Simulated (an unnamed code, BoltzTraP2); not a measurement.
# Band extrema and thermoelectric coefficients of BaAlSiH

How do electrons and holes move in BaAlSiH? Find the band edges, their curvature and the transport coefficients against doping.

Method: DFT LDA, scalar-relativistic, plane waves, PAW, in the unnamed code.

## (1) The structure

The structure is trigonal, space group P3m1 (No. 156). The conventional cell has a = 4.334 Å, b = 4.334 Å, c = 5.263 Å, α = 90.00°, β = 90.00°, γ = 120.00°. Ba has 3 H at 2.60 Å and 3 Si at 3.47 Å and 3 Al at 3.50 Å nearest. Nearest to Al lie 1 H at 1.74 Å and 3 Si at 2.54 Å. Nearest to Si lie 3 Al at 2.54 Å and 3 H at 3.30 Å and 3 Ba at 3.47 Å. Nearest to H lie 1 Al at 1.74 Å and 3 Ba at 2.60 Å. Farther neighbours are not listed.

## (2) A first look on a coarse mesh

A cheap first run: it tells metal from semiconductor and sets the mesh and the occupations of what follows.

The input, input.yaml:

```yaml
crystal:
  lattice:
    - [4.334228, 0.0, 0.0]
    - [-2.167114, 3.753551, 0.0]
    - [0.0, 0.0, 5.262552]
  atoms:
    - { symbol: Ba, position: [0.0, 0.0, 0.000436] }
    - { symbol: Al, position: [0.666667, 0.333333, 0.465248] }
    - { symbol: Si, position: [0.333333, 0.666667, 0.542307] }
    - { symbol: H, position: [0.666667, 0.333333, 0.13491] }
kpoints:
  mp_grid: { grid: [6, 6, 4] }
hamiltonian:
  xc: lda
scf:
  occupations: { method: gaussian, width: 0.1 }
output:
  forces: true
  stress: true
  eigenvalues: true
```

The run is started by

```console
$ dft run input.yaml --threads 2 --pin off --max-ram 5120MiB --backend cpu --events-out ev --progress --plain --runs-dir out
```

Numbers of over 12 decimals in the logs are rounded to 6 here.

Log:

```text
Warning: the atoms were moved onto the symmetric positions of the space group found under crystal.symmetry.tolerance 1.0e-5 (fractional; no operation is sought that the atoms, as they stand in a round, miss by more than twice it, and no atom is moved by as much as it), and the run uses the moved positions. Before a round's move an operation carried an atom to 5.42e-6 Å from where it should land, the largest such dist [...]
Engine: dft, aarch64-unknown-linux-gnu
Pseudopotentials: kind: paw
Pseudopotential: Ba, paw, valence charge 10, recommended cutoff 420 eV (normal), Ba.paw
Pseudopotential: Al, paw, valence charge 3, recommended cutoff 420 eV (normal), Al.paw
Pseudopotential: Si, paw, valence charge 4, recommended cutoff 420 eV (normal), Si.paw
Pseudopotential: H, paw, valence charge 1, recommended cutoff 420 eV (normal), H.paw
Functional definition: SPW92
  exchange = slater_x
  correlation = pw_c
Crystal: 4 atoms, lattice volume = 85.615 Å³
Basis set: ecut = 420 eV, 1691 PW (Γ)
Bands: 13, of which v1, the nominal top of the filled ones, is band 9 counted from 1 (8 counted from 0)
Symmetry: 6 space group operations
Space group: P3m1 (ITA 156), of the structure as read, at distance tolerance 4.4e-5 Å
k-points: 24 of 144 (time reversal used)
Non-local potential: Ba, projectors of the file, l = 0: 3, l = 1: 2, l = 2: 2, l = 3: 2
Non-local potential: Al, projectors of the file, l = 0: 2, l = 1: 2, l = 2: 1
Non-local potential: Si, projectors of the file, l = 0: 2, l = 1: 2, l = 2: 2
Non-local potential: H, projectors of the file, l = 0: 2, l = 1: 1
PAW form: soft (Blöchl's): semilocal exchange-correlation on the pseudo side does not see the compensation charge
PAW frozen core: Ba, regenerated for the run's functional, and the local potential with it (the file was generated under x = pbe(κ = 0.804, μ = 0.219515), c = pbe(β = 0.066725))
PAW frozen core: Al, regenerated for the run's functional, and the local potential with it (the file was generated under x = pbe(κ = 0.804, μ = 0.219515), c = pbe(β = 0.066725))
PAW frozen core: Si, regenerated for the run's functional, and the local potential with it (the file was generated under x = pbe(κ = 0.804, μ = 0.219515), c = pbe(β = 0.066725))
PAW one-centre angular grid: Ba, 194 points (default); XC on 64 Gauss nodes
PAW one-centre angular grid: Al, 110 points (default); XC on 64 Gauss nodes
PAW one-centre angular grid: Si, 110 points (default); XC on 64 Gauss nodes
PAW one-centre angular grid: H, 110 points (default); XC on 64 Gauss nodes
Initial density: superposition of atomic densities (neutral atoms: chi_scale 0, normalization atom), corrected by the library's trained network
Initial wavefunctions: pseudopotential atomic-orbital guess
Functional: x = slater, c = lda
SCF iter   1: F=—  HF=-6918.693685 eV  |F-HF|=—  |Δ(HF+E_count)|=         —  Δρ=6.01e-3  dr2=2.82e-2  ethr=1.77e-3  ⟨swp⟩=6.9  Hψ=2289  notcnv=0
preconditioner: auto → Resta (q_TF=auto, 2.104 Å⁻¹)  ε∞=3.7  [insulator: Δε(μ)=0.663 eV  Ē_g=9.762 eV  σ=0.100 eV  W_gap=1.00  n_scr=20 (ndim 8)  ℏωp=16.1 eV  f_vac=0.000  D(μ)=0.00/eV (n_scr^D=0)  ε∞_Penn≈3.7]
SCF iter   2: F=—  HF=-6918.685876 eV  |F-HF|=—  |Δ(HF+E_count)|=   7.81e-3  Δρ=2.89e-3  dr2=6.52e-3  ethr=1.57e-4  ⟨swp⟩=1.5  Hψ=532  notcnv=0
SCF iter   3: F=—  HF=-6918.684141 eV  |F-HF|=—  |Δ(HF+E_count)|=   1.74e-3  Δρ=3.79e-4  dr2=1.12e-4  ethr=3.62e-5  ⟨swp⟩=2.3  Hψ=426  notcnv=0
SCF iter   4: F=—  HF=-6918.684129 eV  |F-HF|=—  |Δ(HF+E_count)|=   1.14e-5  Δρ=8.00e-5  dr2=1.25e-5  ethr=6.23e-7  ⟨swp⟩=2.1  Hψ=452  notcnv=0
SCF iter   5: F=—  HF=-6918.684127 eV  |F-HF|=—  |Δ(HF+E_count)|=   2.72e-6  Δρ=1.85e-5  dr2=3.78e-7  ethr=6.93e-8  ⟨swp⟩=2.2  Hψ=423  notcnv=0
SCF iter   6: F=-6918.684127 eV  HF=-6918.684127 eV  |F-HF|=1.36e-9  |Δ(HF+E_count)|=   4.15e-8  Δρ=4.58e-6  dr2=2.28e-8  ethr=5.56e-10  ⟨swp⟩=6.2  Hψ=1801  notcnv=0
SCF 1 converged in 6 iterations: F = -6918.684127 eV  dr2 = 2.28e-8
  greatest PAW one-centre occupation: 0.955 electrons in one spin orbital (limit 2), on the Ba atom at site 0 (counted from 0), in its partial waves of l = 0
SCF converged after 6 iterations
Free energy (F): -6918.684127 eV
Harris-Foulkes:  -6918.684127 eV  (|F-HF|=1.36e-9)
Internal energy: -6918.684127 eV  (E = F + TS)
E sigma→0 (E₀):  -6918.684127 eV
Fermi energy:    6.944678 eV
--- Per-component energies (eV) ---
  E_band       = -44.983527
  E_kinetic    = 243.726694
  E_local      = -327.412226  (includes V_loc(G=0)·N_el)
  E_nonlocal   = 99.017421
  E_hartree    = 104.416774
  E_xc         = -269.344646
  E_vxc        = -223.176724  (∫ρ·V_xc dr)
  E_paw        = -5987.443651  (= ΣΔE_a)
  E_vpaw       = -45.971095  (= ΣTr[D̂ρ^β])
  E_aug_tail   = -0.001159  (compensation charges beyond the density's cutoff)
  E_ewald      = -782.065895
  E_core_change = 0.422563  (= ΣΔE_core)
  E_smearing   = -0.000000  (= −TS)
  E_closure    = -0.000000  (closes the sum)
  Σ components = -6918.684127   (vs F -6918.684127, Δ=0.00e0)
--- Forces (eV/Å), atoms counted from 1 ---
  atom   1  Ba     0.00000000     0.00000000     0.03103341
  atom   2  Al     0.00000000    -0.00000000     0.02077611
  atom   3  Si     0.00000000     0.00000000     0.03191282
  atom   4  H     -0.00000000     0.00000000    -0.08370855
  max |Σ_I F_I| component: 1.38e-5 eV/Å
--- Stress (GPa, compression-positive) ---
       -3.522708       0.000000       0.000000
        0.000000      -3.522708       0.000000
        0.000000       0.000000      -3.561893
  P = ⅓ Tr σ = -3.5358 GPa (-35.358 kbar)
--- Band table (eV; the first three rows and the last of 24) ---
  k-point 0: bands = [... 5 lower, 2.5928, 5.8319, 6.1601, 6.1601, 7.8621, 9.6652, 9.6652, 10.6746]
  k-point 1: bands = [... 5 lower, 2.0878, 6.1802, 6.3032, 6.3032, 8.0893, 8.8692, 8.8692, 9.7951]
  k-point 2: bands = [... 5 lower, 1.5367, 6.4798, 6.4798, 6.5948, 8.2833, 8.4457, 8.4457, 9.1781]
  k-point 23: bands = [... 5 lower, 0.8277, 3.7268, 4.4020, 6.1972, 9.4935, 10.4643, 10.8617, 11.2157]
```

Elapsed: 1.4 s, on 2 threads of Arm Neoverse V2, shared host; peak memory 0.34 GiB; 2.7 s of CPU time.

A gap read on the k-mesh alone can miss the band edges.

Numbers from this step:

```
free energy                         : -6918.6841 eV
pressure                            : -3.536 GPa
energy per atom                     : -1729.6710 eV
volume per atom                     : 21.40 Å³
VBM k                               : 0, 0, -0.5
CBM k                               : 0, -0.5, 0
gap on the ground-state mesh        : 0.7145 eV
direct gap on the ground-state mesh : 1.229 eV
```

Force by atom:

```
atom  x (eV/Å)  y (eV/Å)  z (eV/Å)    size
 Ba1    0.0000    0.0000    0.0310  0.0310
 Al2    0.0000    0.0000    0.0208  0.0208
 Si3    0.0000    0.0000    0.0319  0.0319
  H4    0.0000    0.0000   -0.0837  0.0837
```

The cell starts stretched (-3.5 GPa), and the mesh shows a gap of 0.71 eV.

## (3) Relaxation, k-mesh 9×9×6

Gaps and masses hang on the geometry, which is therefore relaxed at this level first.

input.yaml, the sections that differ from step 2:

```yaml
kpoints:
  mp_grid: { grid: [9, 9, 6] }
scf:
  occupations: { method: gaussian, width: 0.02 }
output:
  forces: true
  stress: true
  eigenvalues: true
  write_density: true
  write_potential: true
  elf: true
  volumetric_format: npy
relax:
  adjacent_minimum: "off"
  f_tol: 0.005
  max_steps: 80
  cell: { stress_tol: 0.05 }
# crystal, hamiltonian: as in step 2
```

Log:

```text
[...]
Crystal: 4 atoms, lattice volume = 85.615 Å³
Basis set: ecut = 420 eV, 1691 PW (Γ)
Bands: 13, of which v1, the nominal top of the filled ones, is band 9 counted from 1 (8 counted from 0)
Symmetry: 6 space group operations
[...]
k-points: 62 of 486 (time reversal used)
[...]
SCF iter   1: F=—  HF=-6918.700370 eV  |F-HF|=—  |Δ(HF+E_count)|=         —  Δρ=6.07e-3  dr2=2.92e-2  ethr=1.77e-3  ⟨swp⟩=7.7  Hψ=6194  notcnv=0
[...]
SCF iter   6: F=-6918.690797 eV  HF=-6918.690797 eV  |F-HF|=1.33e-9  |Δ(HF+E_count)|=   3.39e-8  Δρ=4.79e-6  dr2=2.50e-8  ethr=5.56e-10  ⟨swp⟩=9.5  Hψ=6235  notcnv=0
SCF 1 converged in 6 iterations: F = -6918.690797 eV  dr2 = 2.50e-8
[...]
relax step   1: F+E_penalty+E_count = -6918.69079673 eV  Δ(F+E_penalty+E_count) = +0.000e0 eV  max|allowed force component| = 9.203e-2 eV/Å  Δτ_max = 0.0000 Å  P = -3.526 GPa  Ω = 85.615 Å³  (6 SCF iters, dr2 threshold 1.00e-7 eV, accepted)
Crystal: 4 atoms, lattice volume = 77.823 Å³
Basis set: ecut = 420 eV, 1511 PW (Γ)
[...]
iter 1 solved again at ethr=2.07e-4 eV; its pass at ethr=3.10e-3 eV (dr2=3.73e-2 eV) is discarded
[...]
SCF iter   5: F=-6918.748357 eV  HF=-6918.748357 eV  |F-HF|=4.40e-9  |Δ(HF+E_count)|=   1.22e-7  Δρ=8.29e-6  dr2=6.96e-8  ethr=2.22e-9  ⟨swp⟩=11.6  Hψ=7552  notcnv=0
SCF 2 converged in 5 iterations: F = -6918.748357 eV  dr2 = 6.96e-8
  Residual-converged pass: ⟨swp⟩=1.0  Hψ=1055  notcnv=0  max |occ|·‖R‖ = 7.0e-9 eV (tolerance 1.0e-8 eV)  dr2=6.96e-8  dr2_onsite=2.79e-9  max |Δocc| = 1.6e-60
[...]
relax step   2: F+E_penalty+E_count = -6918.74835744 eV  Δ(F+E_penalty+E_count) = -5.756e-2 eV  max|allowed force component| = 3.164e-1 eV/Å  Δτ_max = 0.0819 Å  P = +1.252 GPa  Ω = 77.823 Å³  energy of the carried Pulay correction = +2.077e-3 eV  (5 SCF iters, dr2 threshold 4.00e-7 eV, accepted)
Crystal: 4 atoms, lattice volume = 78.494 Å³
[...]
SCF iter   5: F=-6918.715111 eV  HF=-6918.715111 eV  |F-HF|=1.20e-8  |Δ(HF+E_count)|=   1.63e-6  Δρ=1.94e-5  dr2=3.04e-7  ethr=2.22e-9  ⟨swp⟩=12.5  Hψ=8926  notcnv=0
SCF 3 converged in 5 iterations: F = -6918.715111 eV  dr2 = 3.04e-7
[...]
relax step   3: F+E_penalty+E_count = -6918.71511082 eV  Δ(F+E_penalty+E_count) = +3.325e-2 eV  max|allowed force component| = 6.670e-1 eV/Å  Δτ_max = 0.1747 Å  P = +0.807 GPa  Ω = 78.494 Å³  energy of the carried Pulay correction = +1.891e-3 eV  (5 SCF iters, dr2 threshold 4.00e-7 eV, rejected (line search))
[...]
relax step   4: F+E_penalty+E_count = -6918.77015445 eV  Δ(F+E_penalty+E_count) = -2.180e-2 eV  max|allowed force component| = 5.816e-2 eV/Å  Δτ_max = 0.0575 Å  P = -0.351 GPa  Ω = 79.670 Å³  energy of the carried Pulay correction = +1.567e-3 eV  (8 SCF iters, accepted)
[...]
relax step   5: F+E_penalty+E_count = -6918.77115076 eV  Δ(F+E_penalty+E_count) = -9.963e-4 eV  max|allowed force component| = 4.649e-2 eV/Å  Δτ_max = 0.0154 Å  P = -0.176 GPa  Ω = 79.297 Å³  energy of the carried Pulay correction = +1.669e-3 eV  (4 SCF iters, dr2 threshold 4.00e-7 eV, accepted)
[...]
relax step   6: F+E_penalty+E_count = -6918.77142465 eV  Δ(F+E_penalty+E_count) = -2.739e-4 eV  max|allowed force component| = 1.003e-2 eV/Å  Δτ_max = 0.0042 Å  P = -0.018 GPa  Ω = 79.139 Å³  energy of the carried Pulay correction = +1.712e-3 eV  (3 SCF iters, dr2 threshold 1.35e-7 eV, accepted)
[...]
relax step   7: F+E_penalty+E_count = -6918.77143558 eV  Δ(F+E_penalty+E_count) = -1.092e-5 eV  max|allowed force component| = 3.139e-3 eV/Å  Δτ_max = 0.0020 Å  P = -0.002 GPa  Ω = 79.131 Å³  energy of the carried Pulay correction = +1.715e-3 eV  (4 SCF iters, dr2 threshold 6.28e-9 eV, accepted)
[...]
SCF iter   4: F=-6918.770240 eV  HF=-6918.770240 eV  |F-HF|=2.73e-12  |Δ(HF+E_count)|=  2.09e-11  Δρ=8.44e-8  dr2=4.67e-12  ethr=1.00e-12  ⟨swp⟩=6.5  Hψ=4049  notcnv=0
SCF 8 converged in 4 iterations: F = -6918.770240 eV  dr2 = 4.67e-12
relax step   8: F+E_penalty+E_count = -6918.77024025 eV  Δ(F+E_penalty+E_count) = +1.195e-3 eV  max|allowed force component| = 3.083e-3 eV/Å  Δτ_max = 0.0000 Å  P = -0.023 GPa  Ω = 79.131 Å³  stress off target by 2.52e-2 GPa  SCF on the basis re-selected at this cell (its energy is not comparable with the rows above)  (4 SCF iters)
basis re-selected at this cell: Δ(F+E_penalty+E_count) = +1.195e-3 eV, ΔP = -0.021 GPa vs the last step (what re-selecting the basis moved, of the pressure what is left beyond the Pulay correction that the steps carried, after the strain that the cell walked since its last selection, with what the two solves' SCF thresholds leave and, on support functions, any second-order correction that the steps lacked; it is no m [...]
SCF converged after 4 iterations
Free energy (F): -6918.770240 eV
[...]
Internal energy: -6918.770240 eV  (E = F + TS)
E sigma→0 (E₀):  -6918.770240 eV
Fermi energy:    7.703691 eV
[...]
--- Forces (eV/Å), atoms counted from 1 ---
  atom   1  Ba     0.00000000     0.00000000     0.00308073
  atom   2  Al     0.00000000    -0.00000000    -0.00282339
  atom   3  Si    -0.00000000     0.00000000     0.00049385
  atom   4  H     -0.00000000     0.00000000    -0.00075962
  max |Σ_I F_I| component: 8.43e-6 eV/Å
--- Stress (GPa, compression-positive) ---
       -0.022525       0.000000       0.000000
        0.000000      -0.022525       0.000000
        0.000000       0.000000      -0.025201
  P = ⅓ Tr σ = -0.0234 GPa (-0.234 kbar)
--- Band table (eV; the first three rows and the last of 62) ---
  k-point 0: bands = [... 5 lower, 3.3734, 6.6823, 6.7382, 6.7382, 8.6554, 10.4340, 10.4340, 11.6929]
  k-point 1: bands = [... 5 lower, 3.1066, 6.8192, 6.8192, 6.8315, 8.8110, 9.8652, 9.8652, 11.0921]
  k-point 2: bands = [... 5 lower, 2.5238, 7.0086, 7.0086, 7.1822, 9.1817, 9.2639, 9.2639, 10.2466]
  k-point 61: bands = [... 5 lower, 1.4934, 4.4096, 5.1597, 6.9603, 10.5279, 11.5382, 11.9054, 12.2905]
--- Relaxed structure (7 steps of the walk, 6 accepted, 1 SCFs on fresh bases) ---
  F+E_penalty+E_count = -6918.77024025 eV   max|allowed force component| = 3.083e-3 eV/Å   (the final SCF, on the basis selected at the relaxed cell)
  cell:  # Å, volume = 79.1308 Å³
    - [4.267582, 0, -1.989620929306507e-17]
    - [-2.133791, 3.695835, 9.948104646532533e-18]
    - [-2.4157668616335364e-17, 0, 5.017083]
  atoms:
    - { symbol: Ba, position: [6.51866540301296e-17, -2.7755575615628907e-17, 0.00515019] }
    - { symbol: Al, position: [0.666667, 0.333333, 0.469891] }
    - { symbol: Si, position: [0.333333, 0.666667, 0.544351] }
    - { symbol: H, position: [0.666667, 0.333333, 0.123509] }
```

The job ended after 34 s (2 threads; peak memory 0.42 GiB; 66 s of CPU time).

The steps of the relaxation:

```
step  energy less that of the first step (eV)  largest force component (eV/Å)  pressure (GPa)  volume (Å³)
   1                                   0.0000                          0.0920           -3.53        85.62
   2                                  -0.0576                          0.3164            1.25        77.82
   3                                  -0.0243                          0.6670            0.81        78.49
   4                                  -0.0794                          0.0582           -0.35        79.67
   5                                  -0.0804                          0.0465           -0.18        79.30
   6                                  -0.0806                          0.0100           -0.02        79.14
   7                                  -0.0806                          0.0031            0.00        79.13
  8*                                  -0.0794                          0.0031           -0.02        79.13
```

Relaxation steps marked * repeat the geometry before them on a plane-wave basis chosen anew for their cell, so energy and pressure can jump there. Relaxation step 3 was tried and not accepted.

Forces are held to the 6 operations that the run works with; a distortion that breaks them can't arise in this run.

```
conventional cell, symmetrised  before  after  change
                         a (Å)   4.334  4.268  -1.5 %
                         b (Å)   4.334  4.268  -1.5 %
                         c (Å)   5.263  5.017  -4.7 %
              volume (Å³/atom)   21.40  19.78  -7.6 %
```

The atoms that moved most (Å, as changes of fractional coordinates times the final cell):

```
atom     dx     dy      dz  length
  H4  0.000  0.000  -0.057   0.057
 Ba1  0.000  0.000   0.024   0.024
 Al2  0.000  0.000   0.023   0.023
 Si3  0.000  0.000   0.010   0.010
```

The relaxed structure:

```cif
data_structure
_symmetry_space_group_name_H-M 'P 1'
_symmetry_Int_Tables_number 1
_cell_length_a 4.2676
_cell_length_b 4.2676
_cell_length_c 5.0171
_cell_angle_alpha 90.000
_cell_angle_beta 90.000
_cell_angle_gamma 120.000
_cell_volume 79.13
loop_
_atom_site_label
_atom_site_type_symbol
_atom_site_fract_x
_atom_site_fract_y
_atom_site_fract_z
_atom_site_occupancy
Ba1 Ba 0.00000 0.00000 0.00515 1
Al2 Al 0.66667 0.33333 0.46989 1
Si3 Si 0.33333 0.66667 0.54435 1
H4 H 0.66667 0.33333 0.12351 1
```

This step gave:

```
free energy                         : -6918.7702 eV
pressure                            : -0.02342 GPa
energy per atom                     : -1729.6926 eV
volume per atom                     : 19.78 Å³
CBM k                               : 0, 0.4444, 0.1667
gap on the ground-state mesh        : 0.5995 eV
direct gap on the ground-state mesh : 1.206 eV
```

Electrostatic potential energy in the ac plane at fractional y = 0.333, with atoms of Al and H within 0.2 Å of it. With pseudopotentials it is smooth inside the atoms' cores, unlike the true potential.

Ten even steps from '0' (-11 eV) to '9' (10 eV), each cell a mean:
```
76567899999998
87778899999999
98888999999999
99999999999999
99999998777899
99899986322579
98889862010158
88888850254037
99999840365037
99999861131048
99999974201378
99999998656789
98889998625899
87778898201799
76667898412898
75556899878998
```
Columns run along a (4.3 Å; values clipped at the 3rd and 97th percentile), rows up along c (5.0 Å). Atoms in or near the plane, at fractional coordinates: Al at (0.67, 0.47), H at (0.67, 0.12).

ELF in the ac plane at fractional y = 0.333, with atoms of Al and H within 0.2 Å of it. It is the smooth field of the valence electrons, not physical close to the nuclei.

Ten even steps from '_' (0.06) to '@' (1.00), each cell a mean:
```
::--====::____..==**++::____
..::::::..______......______
____..______________________
............::::::::::::::..
----------========----======
++++++++++****++--::--++****
****++++**####++..____--####
##**++****####--______..**##
****++++**##**::__..____++##
++++==++++++++::______..==++
----::----------==++++==----
__________..::**%%@@@@##--..
____________::%%@@@@@@%%==..
__..::::____::%%@@@@@@@@==__
..--====::__..##@@@@@@%%--__
::==++++--____++%%@@@@**..__
```
Columns run along a (4.3 Å), rows up along c (5.0 Å). Atoms in or near the plane, at fractional coordinates: Al at (0.67, 0.47), H at (0.67, 0.12).

Valence density in the ac plane at fractional y = 0.333, with atoms of Al and H within 0.2 Å of it. It is the smooth field of the valence electrons, not physical close to the nuclei.

Ten steps, logarithmic in the rise over the least value, from '0' (0.1 e/Å³) to '9' (1.4 e/Å³), each cell a mean:
```
45654322333222
34554200011002
33443200000001
33333222222222
34443333333333
44444444444444
55555555433455
55555554212455
54445554201355
44444454333454
33333345555544
22222345677643
23332246788643
34443346899743
45654335798643
46665334566533
```
Columns run along a (4.3 Å), rows up along c (5.0 Å). Atoms in or near the plane, at fractional coordinates: Al at (0.67, 0.47), H at (0.67, 0.12).

(Part 1 of 4 ends here.)

[Launcher and loader lines and one remark on files are left out of these logs.]

[Logs are printed without paths, hosts, clocks, repeated set-up lines and the standing remarks that a program may print on its own settings, such as how far it seeks lower states.]

[Hosts, paths, dates, database ids (printed as entryN), source tags and the programs' standing remarks are cut or masked in the printed files.]
